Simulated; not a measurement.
# Quasi-harmonic thermodynamics of MoSe2 (P6_3/mmc), part 2 of 2

How much does MoSe2 expand with temperature?

DFT LDA, scalar-relativistic, plane waves, PAW; PAW set soft_1.

So far. Step 2 (A first coarse run): The start is under 0.56 GPa at this level and looks like an insulator or semiconductor on this mesh. Step 4 (Relaxing to small residual forces and stress): The residual pressure is -0.0021 GPa, small enough for phonons. The relaxed cell has a = 3.248, c = 12.742 Å (conventional setting).

The database entry behind the starting cell has ideal inner coordinates that were not refined, so it need not match the best structure at ambient conditions.

## 5. The quasi-harmonic study

Thermal expansion follows from how the free energy of the vibrations (and of the electrons in a metal) changes with strain, so the program makes strained cells, their phonons and a fit in one run.

input.yaml reads:

```yaml
crystal:
  lattice:
    - [3.2481581214, 0.0, 0.0]
    - [-1.6240790607, 2.8129874486, 0.0]
    - [0.0, 0.0, 12.7421788198]
  atoms:
    - { symbol: Mo, position: [0.3333333333, 0.6666666667, 0.25] }
    - { symbol: Mo, position: [0.6666666667, 0.3333333333, 0.75] }
    - { symbol: Se, position: [0.3333333333, 0.6666666667, 0.6199373251] }
    - { symbol: Se, position: [0.6666666667, 0.3333333333, 0.1199373251] }
    - { symbol: Se, position: [0.3333333333, 0.6666666667, 0.8800626749] }
    - { symbol: Se, position: [0.6666666667, 0.3333333333, 0.3800626749] }
kpoints:
  mp_grid: { grid: [9, 9, 2] }
hamiltonian:
  xc: lda
  pseudopotentials: { kind: paw, paw: { folder: soft_1 }, xc_functional: pbe }
scf:
  occupations: { method: fixed }
  lower_state_search: "off"
output:
  eigenvalues: true
phonons:
  method: dfpt
  qmesh: [3, 3, 1]
  temperatures: { t_max: 800.0, t_step: 50 }
  thermal_expansion: {}
```

The run is started by

```bash
> dft run input.yaml --threads 18 --pin off --max-ram 92160MiB --backend cuda --events-out ev --progress --plain --runs-dir out
```

Numbers of over 12 decimals in the logs are rounded to 6 here.

Output:

```text
[...]
Crystal: 6 atoms, lattice volume = 116.426 Å³
Basis set: ecut = 487.2 eV, 2835 PW (Γ), exchange–correlation on 48×48×192 points (8 copies of the dense FFT grid, shifted against one another)
Bands: 56, of which v1, the nominal top of the filled ones, is band 46 counted from 1 (45 counted from 0)
Symmetry: 24 space group operations
[...]
k-points: 24 of 162
[...]
SCF iter   1: F=—  HF=-31224.858073 eV  |F-HF|=—  |Δ(HF+E_count)|=         —  Δρ=4.40e-2  dr2=5.90e0  ethr=3.10e-3  ⟨swp⟩=4.8  Hψ=4136  notcnv=0  defer=147
[...]
SCF iter   2: F=—  HF=-31223.698836 eV  |F-HF|=—  |Δ(HF+E_count)|=    1.16e0  Δρ=2.68e-2  dr2=1.50e0  ethr=3.10e-3  ⟨swp⟩=2.0  Hψ=1820  notcnv=0  defer=125
[...]
SCF iter  12: F=-31223.211229 eV  HF=-31223.211229 eV  |F-HF|=2.55e-11  |Δ(HF+E_count)|=  2.55e-11  Δρ=1.17e-7  dr2=3.21e-11  ethr=1.00e-12  ⟨swp⟩=11.0  Hψ=5365  notcnv=0
SCF 1 converged in 12 iterations: F = -31223.211229 eV  dr2 = 3.21e-11
[...]
relax step   1: F+E_penalty+E_count = -31223.21122870 eV  Δ(F+E_penalty+E_count) = +0.000e0 eV  max|allowed force component| = 1.148e-4 eV/Å  Δτ_max = 0.0000 Å  (12 SCF iters, accepted)
[...]
SCF iter   2: F=—  HF=-31223.211229 eV  |F-HF|=—  |Δ(HF+E_count)|=  3.13e-10  Δρ=5.33e-7  dr2=3.13e-10  ethr=1.24e-12  ⟨swp⟩=2.3  Hψ=1731  notcnv=0
[...]
SCF iter   4: F=-31223.211229 eV  HF=-31223.211229 eV  |F-HF|=7.28e-12  |Δ(HF+E_count)|=  7.28e-12  Δρ=9.98e-8  dr2=1.14e-11  ethr=1.00e-12  ⟨swp⟩=5.0  Hψ=4296  notcnv=0
SCF 2 converged in 4 iterations: F = -31223.211229 eV  dr2 = 1.14e-11
relax step   2: F+E_penalty+E_count = -31223.21122870 eV  Δ(F+E_penalty+E_count) = -2.910e-11 eV  max|allowed force component| = 1.165e-4 eV/Å  Δτ_max = 0.0000 Å  (4 SCF iters, accepted)
[...]
SCF iter   1: F=—  HF=-31223.211229 eV  |F-HF|=—  |Δ(HF+E_count)|=         —  Δρ=6.10e-7  dr2=3.21e-10  ethr=3.14e-12  ⟨swp⟩=3.0  Hψ=3644  notcnv=0
[...]
SCF 3 converged in 3 iterations: F = -31223.211229 eV  dr2 = 1.42e-11
relax step   3: F+E_penalty+E_count = -31223.21122870 eV  Δ(F+E_penalty+E_count) = -1.506e-9 eV  max|allowed force component| = 1.222e-6 eV/Å  Δτ_max = 0.0000 Å  (3 SCF iters, accepted)
SCF converged after 3 iterations
[...]
thermal expansion: electrons of cell 12
thermal expansion, electrons of cell 12: device memory: the entry about to start is reckoned to put 3.1 GiB on a device that reports 182.5 GiB free
thermal expansion: electrons of cell 13
[...]
thermal expansion: electrons of cell 14
[...]
thermal expansion: electrons of cell 15
[...]
thermal expansion: electrons of cell 16
[...]
thermal expansion: phonons of cell 9
thermal expansion, phonons of cell 9: device memory: the entry about to start is reckoned to put 2.8 GiB on a device that reports 182.5 GiB free
thermal expansion: phonons of cell 10
[...]
thermal expansion: phonons of cell 11
[...]
WARN: thermal expansion: phonon_interpolation_lacks_dipole_term in the phonons of 6 cells: 6, 7, 8, 9, 10, 11
--- Relaxed structure (3 steps of the walk, 3 accepted, 0 SCFs on fresh bases) ---
  F+E_penalty+E_count = -31223.21122870 eV   max|allowed force component| = 1.222e-6 eV/Å
  atoms:
    - { symbol: Mo, position: [0.333333, 0.666667, 0.250000] }
    - { symbol: Mo, position: [0.666667, 0.333333, 0.750000] }
    - { symbol: Se, position: [0.333333, 0.666667, 0.619938] }
    - { symbol: Se, position: [0.666667, 0.333333, 0.119938] }
    - { symbol: Se, position: [0.333333, 0.666667, 0.880062] }
    - { symbol: Se, position: [0.666667, 0.333333, 0.380062] }
--- Thermal expansion: 16 cells in 3 rounds, 0 GPa ---
  no lower state was looked for at cell 6: scf.lower_state_search: off
  without vibrations: a 3.24806, b 3.24806, c 12.74128 Å, V 116.4107 Å³, B 42.10 GPa
  at 0 K: a 3.25139, b 3.25139, c 12.75154 Å, V 116.7430 Å³, B 41.87 GPa
  zero-point expansion: a +0.102, b +0.102, c +0.081, V +0.285 %
      T/K        a/Å        b/Å        c/Å       V/Å³ | expansion of a, b, c, V (1e-6/K)   | that of V in the mean from 25 °C | C_P, C_V (J/mol K of the cell) | B_T, B_S (GPa)
     0.00    3.25139    3.25139   12.75154   116.7430 |    0.00    0.00    0.00    0.00 |   17.77 |     0.000     0.000 |    41.87    41.87
   100.00    3.25199    3.25199   12.75847   116.8495 |    4.26    4.26    8.77   17.30 |   22.17 |    78.164    78.076 |    41.51    41.56
   200.00    3.25379    3.25379   12.77075   117.0915 |    6.37    6.37   10.10   22.84 |   23.74 |   123.515   123.213 |    40.99    41.09
   298.15    3.25595    3.25595   12.78361   117.3650 |    7.04    7.04   10.34   24.42 |       - |   137.297   136.788 |    40.49    40.64
   350.00    3.25715    3.25715   12.79048   117.5150 |    7.23    7.23   10.36   24.82 |   24.65 |   140.832   140.218 |    40.23    40.40
   450.00    3.25955    3.25955   12.80372   117.8098 |    7.46    7.46   10.32   25.25 |   24.96 |   144.810   144.001 |    39.74    39.97
   550.00    3.26201    3.26201   12.81689   118.1090 |    7.62    7.62   10.22   25.46 |   25.17 |   147.026   146.030 |    39.28    39.55
   650.00    3.26452    3.26452   12.82990   118.4109 |    7.75    7.75   10.07   25.57 |   25.33 |   148.448   147.271 |    38.84    39.15
   750.00    3.26706    3.26706   12.84272   118.7143 |    7.86    7.86    9.89   25.61 |   25.44 |   149.470   148.119 |    38.42    38.77
   800.00    3.26835    3.26835   12.84904   118.8664 |    7.91    7.91    9.78   25.61 |   25.49 |   149.894   148.459 |    38.22    38.59
  stiffness (GPa) against the strains that keep the symmetry, 3 along the crystal's axis
    without vibrations: C11 + C12 240.68, C13 13.28, C33 52.72
  the static fit leaves 0.000 meV an atom of the energies and, of the stresses, 0.000 GPa of each cell's largest along a strain (root mean squares over the cells), whose Pulay part it has at -0.012 GPa
  vibrations' free energy: its fit passes through its cells
  the electrons' free energy at temperature is in it; its fit leaves 0.0000 meV an atom at the most
  free energies summed between the sampled wave vectors
  estimated error of the fitted expansion in any direction: up to 0.580e-6/K, at 800 K (an estimate, not a bound: it was exceeded on models of known expansion)
  by sums over the sampled wave vectors an expansion of the volume parts by up to 3.40e-6/K
  by a static energy of one degree less an expansion of the volume parts by up to 0.16e-6/K
  band gaps on the cells' k-points are 0.782 to 0.928 eV
  phonon_interpolation_lacks_dipole_term in the phonons of 6 cells: 6, 7, 8, 9, 10, 11
```

Elapsed: 89 s, on 1 × NVIDIA GB200 with 18 threads of Arm Neoverse V2, shared host; peak memory 3.1 GiB; 5.2 min of CPU time.

Numbers from this step:

```yaml
pressure: -0.006736 GPa
volume_expansion_coefficient_at_298_k: 24.42 1e-6/K
c_p_at_298_k: 22.88 J/mol-atom/K
entropy_at_298_k: 28.73 J/mol-atom/K
isothermal_bulk_modulus_at_298_k: 40.49 GPa
grueneisen_parameter_at_298_k: 0.5109
volume_at_298_k: 19.56 Å³/atom
principal_linear_expansion_coefficients_at_298_k: 7.039, 7.039, 10.34 1e-6/K
```

Strained cells of the study; zero-point energy where phonons were solved; the pressures are stresses at a fixed cutoff and can carry an offset from the finite basis. Expansion cells, by row:

| cell | \|a\| (Å) | \|b\| (Å) | \|c\| (Å) | V (Å³/atom) | E - E_lowest (meV/atom) | pressure, compression positive (GPa) | gap (eV) | zero-point energy (meV/atom) |
| --- | --- | --- | --- | --- | --- | --- | --- | --- |
| 1 | 3.248 | 3.248 | 12.74 | 19.4 | 0 | -0.019 | 0.8423 | - |
| 2 | 3.274 | 3.274 | 12.84 | 19.87 | 2.226 | -1.491 | 0.8686 | - |
| 3 | 3.222 | 3.222 | 12.64 | 18.95 | 2.289 | 1.633 | 0.8127 | - |
| 4 | 3.232 | 3.232 | 12.87 | 19.4 | 0.841 | 0.572 | 0.906 | - |
| 5 | 3.264 | 3.264 | 12.62 | 19.4 | 0.861 | -0.569 | 0.7819 | - |
| 6 | 3.248 | 3.248 | 12.75 | 19.41 | 0.001 | -0.03 | 0.8449 | 38.38 |
| 7 | 3.264 | 3.264 | 12.81 | 19.71 | 0.903 | -0.968 | 0.8616 | 38.03 |
| 8 | 3.24 | 3.24 | 12.81 | 19.41 | 0.223 | 0.262 | 0.8763 | 38.49 |
| 9 | 3.276 | 3.276 | 12.92 | 20.02 | 2.978 | -1.669 | 0.8987 | 37.76 |
| 10 | 3.272 | 3.272 | 12.79 | 19.76 | 1.713 | -1.312 | 0.8465 | 37.89 |
| 11 | 3.265 | 3.265 | 12.98 | 19.97 | 1.987 | -1.237 | 0.9255 | 37.93 |
| 12 | 3.216 | 3.216 | 12.62 | 18.84 | 3.571 | 2.065 | 0.8075 | - |
| 13 | 3.232 | 3.232 | 12.68 | 19.12 | 0.864 | 0.98 | 0.8269 | - |
| 14 | 3.289 | 3.289 | 13.01 | 20.32 | 6.509 | -2.39 | 0.9227 | - |
| 15 | 3.241 | 3.241 | 12.94 | 19.62 | 0.716 | 0.001 | 0.9284 | - |
| 16 | 3.283 | 3.283 | 12.74 | 19.81 | 3.244 | -1.73 | 0.8212 | - |

Quasi-harmonic; a, b, c are the run's own cell vectors. Expansion, by row:

| T (K) | a (Å) | b (Å) | c (Å) | alpha (deg) | beta (deg) | gamma (deg) | cell volume (Å³/cell) | alpha_a (1e-6/K) | alpha_b (1e-6/K) | alpha_c (1e-6/K) | alpha_V (1e-6/K) | C_P (J/mol-atom/K) | C_V (J/mol-atom/K) | S (J/mol-atom/K) | B_T (GPa) | B_S (GPa) | Grueneisen | extrapolation | fit error (1e-6/K) |
| --- | --- | --- | --- | --- | --- | --- | --- | --- | --- | --- | --- | --- | --- | --- | --- | --- | --- | --- | --- |
| 0 | 3.251 | 3.251 | 12.75 | 90 | 90 | 120 | 116.7 | 0 | 0 | 0 | 0 | 0 | 0 | 0 | 41.87 | 41.87 | - | 0 | 0 |
| 50 | 3.251 | 3.251 | 12.75 | 90 | 90 | 120 | 116.8 | 1.77 | 1.77 | 6.27 | 9.8 | 4.75 | 4.748 | 2.139 | 41.75 | 41.77 | 1.01 | 0 | 0.08 |
| 100 | 3.252 | 3.252 | 12.76 | 90 | 90 | 120 | 116.8 | 4.26 | 4.26 | 8.77 | 17.3 | 13.03 | 13.01 | 8.11 | 41.51 | 41.56 | 0.647 | 0 | 0.25 |
| 150 | 3.253 | 3.253 | 12.76 | 90 | 90 | 120 | 117 | 5.65 | 5.65 | 9.71 | 21 | 17.98 | 17.95 | 14.44 | 41.25 | 41.32 | 0.567 | 0 | 0.34 |
| 200 | 3.254 | 3.254 | 12.77 | 90 | 90 | 120 | 117.1 | 6.37 | 6.37 | 10.1 | 22.84 | 20.59 | 20.54 | 20 | 40.99 | 41.09 | 0.536 | 0 | 0.35 |
| 250 | 3.255 | 3.255 | 12.78 | 90 | 90 | 120 | 117.2 | 6.79 | 6.79 | 10.27 | 23.84 | 22.04 | 21.97 | 24.77 | 40.73 | 40.86 | 0.52 | 0 | 0.33 |
| 298.1 | 3.256 | 3.256 | 12.78 | 90 | 90 | 120 | 117.4 | 7.04 | 7.04 | 10.34 | 24.42 | 22.88 | 22.8 | 28.73 | 40.49 | 40.64 | 0.511 | 0 | 0.31 |
| 300 | 3.256 | 3.256 | 12.78 | 90 | 90 | 120 | 117.4 | 7.05 | 7.05 | 10.34 | 24.44 | 22.91 | 22.82 | 28.87 | 40.48 | 40.63 | 0.511 | 0 | 0.31 |
| 350 | 3.257 | 3.257 | 12.79 | 90 | 90 | 120 | 117.5 | 7.23 | 7.23 | 10.36 | 24.82 | 23.47 | 23.37 | 32.45 | 40.23 | 40.4 | 0.504 | 0 | 0.28 |
| 400 | 3.258 | 3.258 | 12.8 | 90 | 90 | 120 | 117.7 | 7.36 | 7.36 | 10.35 | 25.07 | 23.86 | 23.74 | 35.61 | 39.98 | 40.18 | 0.499 | 0 | 0.26 |
| 450 | 3.26 | 3.26 | 12.8 | 90 | 90 | 120 | 117.8 | 7.46 | 7.46 | 10.32 | 25.25 | 24.14 | 24 | 38.43 | 39.74 | 39.97 | 0.494 | 0 | 0.25 |
| 500 | 3.261 | 3.261 | 12.81 | 90 | 90 | 120 | 118 | 7.55 | 7.55 | 10.28 | 25.37 | 24.34 | 24.19 | 40.99 | 39.51 | 39.75 | 0.491 | 0 | 0.25 |
| 550 | 3.262 | 3.262 | 12.82 | 90 | 90 | 120 | 118.1 | 7.62 | 7.62 | 10.22 | 25.46 | 24.5 | 24.34 | 43.31 | 39.28 | 39.55 | 0.487 | 0 | 0.28 |
| 600 | 3.263 | 3.263 | 12.82 | 90 | 90 | 120 | 118.3 | 7.69 | 7.69 | 10.15 | 25.53 | 24.63 | 24.45 | 45.45 | 39.06 | 39.35 | 0.484 | 0 | 0.32 |
| 650 | 3.265 | 3.265 | 12.83 | 90 | 90 | 120 | 118.4 | 7.75 | 7.75 | 10.07 | 25.57 | 24.74 | 24.55 | 47.43 | 38.84 | 39.15 | 0.481 | 0 | 0.37 |
| 700 | 3.266 | 3.266 | 12.84 | 90 | 90 | 120 | 118.6 | 7.81 | 7.81 | 9.99 | 25.6 | 24.83 | 24.62 | 49.27 | 38.63 | 38.96 | 0.478 | 0 | 0.44 |
| 750 | 3.267 | 3.267 | 12.84 | 90 | 90 | 120 | 118.7 | 7.86 | 7.86 | 9.89 | 25.61 | 24.91 | 24.69 | 50.98 | 38.42 | 38.77 | 0.475 | 0 | 0.51 |
| 800 | 3.268 | 3.268 | 12.85 | 90 | 90 | 120 | 118.9 | 7.91 | 7.91 | 9.78 | 25.61 | 24.98 | 24.74 | 52.59 | 38.22 | 38.59 | 0.472 | 0 | 0.58 |

Expansion coefficient against temperature; values in 1e-6/K:

```
temperature (K)  volume  principal 1  principal 3
              0       0            0            0
             50     9.8         1.77         6.27
            100    17.3         4.26         8.77
            150      21         5.65         9.71
            200    22.8         6.37         10.1
            250    23.8         6.79         10.3
            298    24.4         7.04         10.3
            300    24.4         7.05         10.3
            350    24.8         7.23         10.4
            400    25.1         7.36         10.3
            450    25.2         7.46         10.3
            500    25.4         7.55         10.3
            550    25.5         7.62         10.2
            600    25.5         7.69         10.2
            650    25.6         7.75         10.1
            700    25.6         7.81         9.99
            750    25.6         7.86         9.89
            800    25.6         7.91         9.78
```

At 298 K the volume expansion is 24.4 × 10⁻⁶/K and B_T is 40.5 GPa. The program raised the cutoff to 487.2 eV by itself: with no cutoff typed, the study takes about 1.16 times the default for its relaxations and scales it with the volume for the phonons.

## 6. Results

- settings of these figures: LDA, 487.2 eV, k 9×9×2, q 3×3×1
- volume expansion coefficient at 298 K: 24.42 1e-6/K
- C_P at 298 K: 22.88 J/mol-atom/K
- entropy at 298 K: 28.73 J/mol-atom/K
- isothermal bulk modulus at 298 K: 40.49 GPa
- Grüneisen parameter at 298 K: 0.5109
- volume at 298 K: 19.56 Å³/atom
- principal linear expansion coefficients at 298 K: 7.039, 7.039, 10.34 1e-6/K

**Reading.** Near room temperature MoSe2 expands by 24.4 × 10⁻⁶/K in volume by LDA, with C_P = 22.9 J/(mol K) per mole of atoms and B_T = 40.5 GPa. The expansion is anisotropic: the principal values at 298 K run from 7.04 to 10.3 × 10⁻⁶/K. C_P at room temperature is 92 % of the classical 3R an atom, so the stiffest modes are still partly frozen out. The program warned that the phonons of some cells were interpolated without the dipole term. The PAW files were made for PBE and are used here under another functional, for which the program regenerates the frozen cores.

[Logs are printed without paths, hosts, clocks, repeated set-up lines and the standing remarks that a program may print on its own settings, such as how far it seeks lower states.]

[Hosts, paths, dates, database ids (printed as entryN), source tags and the programs' standing remarks are cut or masked in the printed files.]

[A step with changed settings may run another functional than the one named; its input shows which.]
